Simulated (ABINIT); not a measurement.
# FeS2 (Marcasite): a self-consistent loop beyond G0W0, cycle by cycle, part 2 of 3

How far does self-consistency move the gap of FeS2 (Marcasite)?

ABINIT 10.8.3; PBE and many-body steps on it, plane waves. Known limits of the many-body steps: not at the basis limit; no spin polarisation; d states lean on the start; coarse k mesh.

So far. Step 4 (G0W0): The gap on the mesh goes from 0.81 eV to 0.55 eV, a correction of −0.26 eV. Step 5 (evGW0, cycle 1): Against G0W0 in ABINIT (4×2×4 mesh, 127 bands, screening to 130.6 eV, Godby-Needs plasmon pole), the gap moves by −0.307 eV. This first cycle still uses the starting levels; it takes the full correction, at all points of the mesh, and its linearised value is 0.542 eV.

## 6. evGW0, cycle 2

Level of this step: evGW0 on PBE, plane waves, norm-conserving pseudopotentials (ABINIT).

The corrected levels of the last cycle go back in.

run.abi

```
acell 3*1.0 Angstrom
rprim 
  4.444600000000 0.000000000000 0.000000000000
  0.000000000000 5.424600000000 0.000000000000
  0.000000000000 0.000000000000 3.386400000000
ntypat 2
znucl 26 16
natom 6
typat 1 1 2 2 2 2
xred 
  0.000000000000 0.000000000000 0.000000000000
  0.500000000000 0.500000000000 0.500000000000
  0.200400000000 0.378700000000 0.000000000000
  0.799600000000 0.621300000000 0.000000000000
  0.700400000000 0.121300000000 0.500000000000
  0.299600000000 0.878700000000 0.500000000000
pp_dirpath "pseudos"
pseudos "Fe.upf, S.upf"
ecut 41
ngkpt 4 2 4
nshiftk 1
shiftk 0 0 0
kptopt 1
chksymbreak 0
istwfk *1
occopt 1
irdwfk 1
optdriver 4
nband 127
gwcalctyp 10
ecutsigx 41
symsigma 1
nkptgw 18
kptgw 
  0.0000000000 0.0000000000 0.0000000000
  0.2500000000 0.0000000000 0.0000000000
  0.5000000000 0.0000000000 0.0000000000
  0.0000000000 0.5000000000 0.0000000000
  0.2500000000 0.5000000000 0.0000000000
  0.5000000000 0.5000000000 0.0000000000
  0.0000000000 0.0000000000 0.2500000000
  0.2500000000 0.0000000000 0.2500000000
  0.5000000000 0.0000000000 0.2500000000
  0.0000000000 0.5000000000 0.2500000000
  0.2500000000 0.5000000000 0.2500000000
  0.5000000000 0.5000000000 0.2500000000
  0.0000000000 0.0000000000 0.5000000000
  0.2500000000 0.0000000000 0.5000000000
  0.5000000000 0.0000000000 0.5000000000
  0.0000000000 0.5000000000 0.5000000000
  0.2500000000 0.5000000000 0.5000000000
  0.5000000000 0.5000000000 0.5000000000
bdgw 
  13 36
  13 36
  13 36
  13 36
  13 36
  13 36
  13 36
  13 36
  13 36
  13 36
  13 36
  13 36
  13 36
  13 36
  13 36
  13 36
  13 36
  13 36
ecuteps 4.8
irdscr 1
ppmodel 1
irdqps 1
indata_prefix "in"
outdata_prefix "out"
tmpdata_prefix "tmp"
```

The run is started by

```
> OMP_NUM_THREADS=1 mpirun -n 16 abinit run.abi > log
```

The program printed:

```text
.Version 10.8.3 of ABINIT. v10.8.2 released Aug 2026.

 Symmetries : space group Pn n m (# 58); Bravais oP (primitive ortho.)
[... echo of the input left out ...]
== DATASET  1 ==================================================================
-   mpi_nproc: 16, omp_nthreads: 1 (-1 if OMP is not activated)

--- !DatasetInfo
iteration_state: {dtset: 1, }
dimensions: {natom: 6, nkpt: 18, mband: 127, nsppol: 1, nspinor: 1, nspden: 1, mpw: 6944, }
cutoff_energies: {ecut:  41.0, pawecutdg:  -1.0, }
[...]
.  kptgw no:  3; Maximum DeltaE = (   0.038   0.001) for band index: 19
[...]
.  kptgw no: 17; Maximum DeltaE = (   0.063   0.003) for band index: 18
.  kptgw no: 18; Maximum DeltaE = (   0.043   0.001) for band index: 21

== END DATASET(S) ==============================================================
================================================================================

 -outvars: echo values of variables after computation  --------
           etotal      0.0000000000E+00
            nband         127
             nkpt          18
          spgroup          58
 [... the other variables as echoed above ...]

 Calculation completed.
```

Run time: 6.1 min. Hardware: 16 MPI ranks of Arm Neoverse V2, shared host; peak memory 18 GiB; 1.6 h of CPU time.

Numbers from this step:

```yaml
quasiparticle_gap_on_the_mesh: 0.3640 eV
gap_of_the_density_functional_on_the_mesh: 0.8106 eV
k_of_the_valence_top: 0.25, 0, 0.25
k_of_the_conduction_bottom: 0, 0, 0
least_direct_quasiparticle_gap_on_the_computed_points: 0.8320 eV
```

Against the cycle before, the gap moves by +0.117 eV.

## 7. evGW0, cycle 3

run.abi is that of step 6.

The program printed:

```text
.Version 10.8.3 of ABINIT. v10.8.2 released Aug 2026.

 Symmetries : space group Pn n m (# 58); Bravais oP (primitive ortho.)
[... echo of the input left out ...]
== DATASET  1 ==================================================================
-   mpi_nproc: 16, omp_nthreads: 1 (-1 if OMP is not activated)

--- !DatasetInfo
iteration_state: {dtset: 1, }
dimensions: {natom: 6, nkpt: 18, mband: 127, nsppol: 1, nspinor: 1, nspden: 1, mpw: 6944, }
cutoff_energies: {ecut:  41.0, pawecutdg:  -1.0, }
[...]
.  kptgw no:  3; Maximum DeltaE = (  -0.004  -0.000) for band index:  1
[...]
.  kptgw no: 17; Maximum DeltaE = (   0.000   0.001) for band index:  1
.  kptgw no: 18; Maximum DeltaE = (  -0.003   0.001) for band index:  1

== END DATASET(S) ==============================================================
================================================================================

 -outvars: echo values of variables after computation  --------
           etotal      0.0000000000E+00
            nband         127
             nkpt          18
          spgroup          58
 [... the other variables as echoed above ...]

 Calculation completed.
```

Elapsed: 6.1 min, on 16 MPI ranks; peak memory 18 GiB.

Numbers from this step:

```
quasiparticle gap on the mesh                         : 0.3490 eV
gap of the density functional on the mesh             : 0.8106 eV
k of the valence top                                  : 0.25, 0, 0.25
k of the conduction bottom                            : 0, 0, 0
least direct quasiparticle gap on the computed points : 0.7970 eV
```

Against the cycle before, the gap moves by −0.015 eV.

## 8. evGW0, cycle 4

run.abi is that of step 7.

The program printed:

```text
.Version 10.8.3 of ABINIT. v10.8.2 released Aug 2026.

 Symmetries : space group Pn n m (# 58); Bravais oP (primitive ortho.)
[... echo of the input left out ...]
== DATASET  1 ==================================================================
-   mpi_nproc: 16, omp_nthreads: 1 (-1 if OMP is not activated)

--- !DatasetInfo
iteration_state: {dtset: 1, }
dimensions: {natom: 6, nkpt: 18, mband: 127, nsppol: 1, nspinor: 1, nspden: 1, mpw: 6944, }
cutoff_energies: {ecut:  41.0, pawecutdg:  -1.0, }
[...]
.  kptgw no:  3; Maximum DeltaE = (   0.002  -0.000) for band index:  1
[...]
.  kptgw no: 17; Maximum DeltaE = (   0.001   0.001) for band index:  1
.  kptgw no: 18; Maximum DeltaE = (   0.002   0.001) for band index:  1

== END DATASET(S) ==============================================================
================================================================================

 -outvars: echo values of variables after computation  --------
           etotal      0.0000000000E+00
            nband         127
             nkpt          18
          spgroup          58
 [... the other variables as echoed above ...]

 Calculation completed.
```

Wall time 6 min (16 MPI ranks); peak memory 18 GiB.

This step gave:

| Item | Value |
| --- | --- |
| quasiparticle gap on the mesh | 0.3500 eV |
| gap of the density functional on the mesh | 0.8106 eV |
| k of the valence top | 0.25, 0, 0.25 |
| k of the conduction bottom | 0, 0, 0 |
| least direct quasiparticle gap on the computed points | 0.8050 eV |

Against the cycle before, the gap moves by +0.001 eV.

## 9. Screening, 4×2×4 mesh, 127 bands, screening to 130.6 eV

This step: RPA screening on PBE, plane waves, norm-conserving pseudopotentials.

run.abi

```
acell 3*1.0 Angstrom
rprim 
  4.444600000000 0.000000000000 0.000000000000
  0.000000000000 5.424600000000 0.000000000000
  0.000000000000 0.000000000000 3.386400000000
ntypat 2
znucl 26 16
natom 6
typat 1 1 2 2 2 2
xred 
  0.000000000000 0.000000000000 0.000000000000
  0.500000000000 0.500000000000 0.500000000000
  0.200400000000 0.378700000000 0.000000000000
  0.799600000000 0.621300000000 0.000000000000
  0.700400000000 0.121300000000 0.500000000000
  0.299600000000 0.878700000000 0.500000000000
pp_dirpath "pseudos"
pseudos "Fe.upf, S.upf"
ecut 41
ngkpt 4 2 4
nshiftk 1
shiftk 0 0 0
kptopt 1
chksymbreak 0
istwfk *1
occopt 1
irdwfk 1
optdriver 3
nband 127
ecuteps 4.8
inclvkb 2
awtr 1
symchi 1
gwcalctyp 10
mbpt_sciss -0.036 eV
nqptdm 1
qptdm 
  0 0 0
indata_prefix "in"
outdata_prefix "out"
tmpdata_prefix "tmp"
```

The program printed:

```text
.Version 10.8.3 of ABINIT. v10.8.2 released Aug 2026.

 Symmetries : space group Pn n m (# 58); Bravais oP (primitive ortho.)
[... echo of the input left out ...]
== DATASET  1 ==================================================================
-   mpi_nproc: 16, omp_nthreads: 1 (-1 if OMP is not activated)

--- !DatasetInfo
iteration_state: {dtset: 1, }
dimensions: {natom: 6, nkpt: 18, mband: 127, nsppol: 1, nspinor: 1, nspden: 1, mpw: 6944, }
cutoff_energies: {ecut:  41.0, pawecutdg:  -1.0, }
electrons: {nelect:   5.60000000E+01, charge:   0.00000000E+00, occopt:   1.00000000E+00, tsmear:   1.00000000E-02, }

 SCREENING: Calculation of the susceptibility and dielectric matrices

 Based on a program developped by R.W. Godby, V. Olevano, G. Onida, and L. Reining.
 Incorporated in ABINIT by V. Olevano, G.-M. Rignanese, and M. Torrent.
.Using double precision arithmetic ; gwpc =  8

[... cell and pseudopotentials left out ...]
--------------------------------------------------------------------------------

 ==== K-mesh for the wavefunctions ====
 Number of points in the irreducible wedge :    18
[... list of points left out ...]
 Together with  8 symmetry operations and time-reversal symmetry
 yields    32 points in the full Brillouin Zone.

 ==== Q-mesh for the screening function ====
 Number of points in the irreducible wedge :    18
[... list of points left out ...]
 Together with  8 symmetry operations and time-reversal symmetry
 yields    32 points in the full Brillouin Zone.

 setmesh: FFT mesh size selected  =    48x   54x   40
          total number of points  =       103680

 vcoul_init : cutoff-mode = AUXILIARY_FUNCTION
 q-points for optical limit:   1
     1)      0.000010    0.000020    0.000030

 Dielectric matrix will be calculated only for some
 selected q points provided by the user through the input variables
 nqptdm and qptdm

- screening: taking advantage of time-reversal symmetry
- Maximum band index for partially occupied states nbvw = 28
- Remaining bands to be divided among processors   nbcw = 99
- Number of bands treated by each node ~6

 rdqps: reading QP wavefunctions of the previous step
        looking for file in_QPS
 file not found, 1st iteration initialized with KS eigenelements

 screening : performing a first self-consistency
 update of the energies in W by a scissor operator
 applying a scissor operator of [eV] :  -0.036

 Number of electrons calculated from density =   56.0000; Expected =   56.0000
 average of density, n =  0.101637
 r_s =    1.3293
 omega_plasma =   30.7526 [eV]

 calculating chi0 at frequencies [eV] :
  1    0.000000E+00    0.000000E+00
  2    0.000000E+00    3.075261E+01

--------------------------------------------------------------------------------
  q-point number  1        q = ( 0.000000, 0.000000, 0.000000) [r.l.u.]
--------------------------------------------------------------------------------
[... chi0 elements left out ...]
 For q-point:  0.000010 0.000020 0.000030
  dielectric constant =  20.0387
  dielectric constant without local fields =  20.7771

  Average fulfillment of the sum rule on Im[epsilon] for q-point    1 :     50.18  [%]
[... wings left out ...]
== END DATASET(S) ==============================================================
================================================================================

 -outvars: echo values of variables after computation  --------
           etotal      0.0000000000E+00
            nband         127
             nkpt          18
          spgroup          58
 [... the other variables as echoed above ...]

 Calculation completed.
```

It took 36 s on 16 MPI ranks; peak memory 18 GiB; 9.5 min of CPU time.

This step gave:

```
ε∞ with local fields, on this mesh, along the program's q direction : 20.04
the same without local fields                                       : 20.78
plasma frequency                                                    : 30.75 eV
plane waves in the screening matrix                                 : 277
```

This screening uses the functional's bands under a rigid shift, the mean opening of the cycle before.

## 10. Screening, 4×2×4 mesh, 127 bands, screening to 130.6 eV

This step: RPA screening on PBE from quasiparticle energies, plane waves, norm-conserving pseudopotentials.

run.abi, as its differences from that of step 9:

```diff
@@ -33,7 +33,23 @@
 symchi 1
+irdqps 1
 gwcalctyp 10
-mbpt_sciss -0.036 eV
-nqptdm 1
+nqptdm 17
 qptdm 
-  0 0 0
+  0.2500000000 0.0000000000 0.0000000000
+  0.5000000000 0.0000000000 0.0000000000
+  0.0000000000 0.5000000000 0.0000000000
+  0.2500000000 0.5000000000 0.0000000000
+  0.5000000000 0.5000000000 0.0000000000
+  0.0000000000 0.0000000000 0.2500000000
+  0.2500000000 0.0000000000 0.2500000000
+  0.5000000000 0.0000000000 0.2500000000
+  0.0000000000 0.5000000000 0.2500000000
+  0.2500000000 0.5000000000 0.2500000000
+  0.5000000000 0.5000000000 0.2500000000
+  0.0000000000 0.0000000000 0.5000000000
+  0.2500000000 0.0000000000 0.5000000000
+  0.5000000000 0.0000000000 0.5000000000
+  0.0000000000 0.5000000000 0.5000000000
+  0.2500000000 0.5000000000 0.5000000000
+  0.5000000000 0.5000000000 0.5000000000
 indata_prefix "in"
```

mrgscr.stdin

```
2
merged
q0_SCR
out_SCR
1
```

The run is started by

```
> OMP_NUM_THREADS=1 mpirun -n 16 abinit run.abi > log; mrgscr < mrgscr.stdin
```

The program printed:

```text
.Version 10.8.3 of ABINIT. v10.8.2 released Aug 2026.

 Symmetries : space group Pn n m (# 58); Bravais oP (primitive ortho.)
[... echo of the input left out ...]
== DATASET  1 ==================================================================
-   mpi_nproc: 16, omp_nthreads: 1 (-1 if OMP is not activated)

--- !DatasetInfo
iteration_state: {dtset: 1, }
dimensions: {natom: 6, nkpt: 18, mband: 127, nsppol: 1, nspinor: 1, nspden: 1, mpw: 6944, }
cutoff_energies: {ecut:  41.0, pawecutdg:  -1.0, }
[...]
q-point number  1        q = ( 0.250000, 0.000000, 0.000000) [r.l.u.]
--------------------------------------------------------------------------------
[... chi0 elements left out ...]
  Average fulfillment of the sum rule on Im[epsilon] for q-point    2 :     60.20  [%]

--------------------------------------------------------------------------------
  q-point number  2        q = ( 0.500000, 0.000000, 0.000000) [r.l.u.]
--------------------------------------------------------------------------------
[... chi0 elements left out ...]
  Average fulfillment of the sum rule on Im[epsilon] for q-point    3 :     55.90  [%]

 [... 15 further q-points ...]
```

Wall time 2.5 min (16 MPI ranks); peak memory 18 GiB; 40 min of CPU time.

This step gave:

```yaml
plasma_frequency: 30.75 eV
plane_waves_in_the_screening_matrix: 277
```

This screening reads the quasiparticle levels of the cycle before.

## 11. evGW, cycle 1

This step: evGW on PBE, plane waves, norm-conserving pseudopotentials.

run.abi, as its differences from that of step 10:

```diff
@@ -27,12 +27,10 @@
 irdwfk 1
-optdriver 3
+optdriver 4
 nband 127
-ecuteps 4.8
-inclvkb 2
-awtr 1
-symchi 1
-irdqps 1
 gwcalctyp 10
-nqptdm 17
-qptdm 
+ecutsigx 41
+symsigma 1
+nkptgw 18
+kptgw 
+  0.0000000000 0.0000000000 0.0000000000
   0.2500000000 0.0000000000 0.0000000000
@@ -54,2 +52,25 @@
   0.5000000000 0.5000000000 0.5000000000
+bdgw 
+  13 36
+  13 36
+  13 36
+  13 36
+  13 36
+  13 36
+  13 36
+  13 36
+  13 36
+  13 36
+  13 36
+  13 36
+  13 36
+  13 36
+  13 36
+  13 36
+  13 36
+  13 36
+ecuteps 4.8
+irdscr 1
+ppmodel 1
+irdqps 1
 indata_prefix "in"
```

The run is started by

```
> OMP_NUM_THREADS=1 mpirun -n 16 abinit run.abi > log
```

The program printed:

```text
.Version 10.8.3 of ABINIT. v10.8.2 released Aug 2026.

 Symmetries : space group Pn n m (# 58); Bravais oP (primitive ortho.)
[... echo of the input left out ...]
== DATASET  1 ==================================================================
-   mpi_nproc: 16, omp_nthreads: 1 (-1 if OMP is not activated)

--- !DatasetInfo
iteration_state: {dtset: 1, }
dimensions: {natom: 6, nkpt: 18, mband: 127, nsppol: 1, nspinor: 1, nspden: 1, mpw: 6944, }
cutoff_energies: {ecut:  41.0, pawecutdg:  -1.0, }
[...]
.  kptgw no:  3; Maximum DeltaE = (  -0.008   0.000) for band index:  3
[...]
.  kptgw no: 17; Maximum DeltaE = (  -0.009   0.002) for band index:  1
.  kptgw no: 18; Maximum DeltaE = (  -0.008   0.001) for band index:  1

== END DATASET(S) ==============================================================
================================================================================

 -outvars: echo values of variables after computation  --------
           etotal      0.0000000000E+00
            nband         127
             nkpt          18
          spgroup          58
 [... the other variables as echoed above ...]

 Calculation completed.
```

The job ended after 6 min (16 MPI ranks; peak memory 18 GiB).

Numbers from this step:

```
quasiparticle gap on the mesh                         : 0.3660 eV
gap of the density functional on the mesh             : 0.8106 eV
k of the valence top                                  : 0.25, 0, 0.25
k of the conduction bottom                            : 0, 0, 0
least direct quasiparticle gap on the computed points : 0.8150 eV
```

Against G0W0 in ABINIT (4×2×4 mesh, 127 bands, screening to 130.6 eV, Godby-Needs plasmon pole), the gap moves by −0.188 eV.

## 12. Screening, 4×2×4 mesh, 127 bands, screening to 130.6 eV

This step: RPA screening on PBE, plane waves, norm-conserving pseudopotentials.

run.abi

```
acell 3*1.0 Angstrom
rprim 
  4.444600000000 0.000000000000 0.000000000000
  0.000000000000 5.424600000000 0.000000000000
  0.000000000000 0.000000000000 3.386400000000
ntypat 2
znucl 26 16
natom 6
typat 1 1 2 2 2 2
xred 
  0.000000000000 0.000000000000 0.000000000000
  0.500000000000 0.500000000000 0.500000000000
  0.200400000000 0.378700000000 0.000000000000
  0.799600000000 0.621300000000 0.000000000000
  0.700400000000 0.121300000000 0.500000000000
  0.299600000000 0.878700000000 0.500000000000
pp_dirpath "pseudos"
pseudos "Fe.upf, S.upf"
ecut 41
ngkpt 4 2 4
nshiftk 1
shiftk 0 0 0
kptopt 1
chksymbreak 0
istwfk *1
occopt 1
irdwfk 1
optdriver 3
nband 127
ecuteps 4.8
inclvkb 2
awtr 1
symchi 1
gwcalctyp 10
mbpt_sciss -0.018 eV
nqptdm 1
qptdm 
  0 0 0
indata_prefix "in"
outdata_prefix "out"
tmpdata_prefix "tmp"
```

The program printed:

```text
.Version 10.8.3 of ABINIT. v10.8.2 released Aug 2026.

 Symmetries : space group Pn n m (# 58); Bravais oP (primitive ortho.)
[... echo of the input left out ...]
== DATASET  1 ==================================================================
-   mpi_nproc: 16, omp_nthreads: 1 (-1 if OMP is not activated)

--- !DatasetInfo
iteration_state: {dtset: 1, }
dimensions: {natom: 6, nkpt: 18, mband: 127, nsppol: 1, nspinor: 1, nspden: 1, mpw: 6944, }
cutoff_energies: {ecut:  41.0, pawecutdg:  -1.0, }
[...]
[... chi0 elements left out ...]
 For q-point:  0.000010 0.000020 0.000030
  dielectric constant =  19.9024
  dielectric constant without local fields =  20.6349

  Average fulfillment of the sum rule on Im[epsilon] for q-point    1 :     50.23  [%]
[... wings left out ...]
== END DATASET(S) ==============================================================
================================================================================

 -outvars: echo values of variables after computation  --------
           etotal      0.0000000000E+00
            nband         127
             nkpt          18
          spgroup          58
 [... the other variables as echoed above ...]

 Calculation completed.
```

Elapsed: 34 s, on 16 MPI ranks; peak memory 18 GiB.

This step gave:

- ε∞ with local fields, on this mesh, along the program's q direction: 19.90
- the same without local fields: 20.63
- plasma frequency: 30.75 eV
- plane waves in the screening matrix: 277

This screening uses the functional's bands under a rigid shift, the mean opening of the cycle before.

(Part 2 of 3 ends here.)

[Paths, hosts, dates, memory and timing lines, banners, echoed tables and standing remarks are left out of the program output.]

[Logs are printed without paths, hosts, clocks, repeated set-up lines and the standing remarks that a program may print on its own settings, such as how far it seeks lower states.]

[Runs of the session that timed out or met a known fault of the program may be left out.]

[Hosts, paths, dates, database ids (printed as entryN), source tags and the programs' standing remarks are cut or masked in the printed files.]

[G0W0 gaps are taken among the corrected bands and points alone; a level outside them can change the order at an edge.]

[Where the unnamed code stands beside ABINIT at settings called matched, ABINIT's density can come from a denser mesh and the files from another edition; pairs whose starting gaps differed by over 0.03 eV were left out, so agreement reads better than it is.]
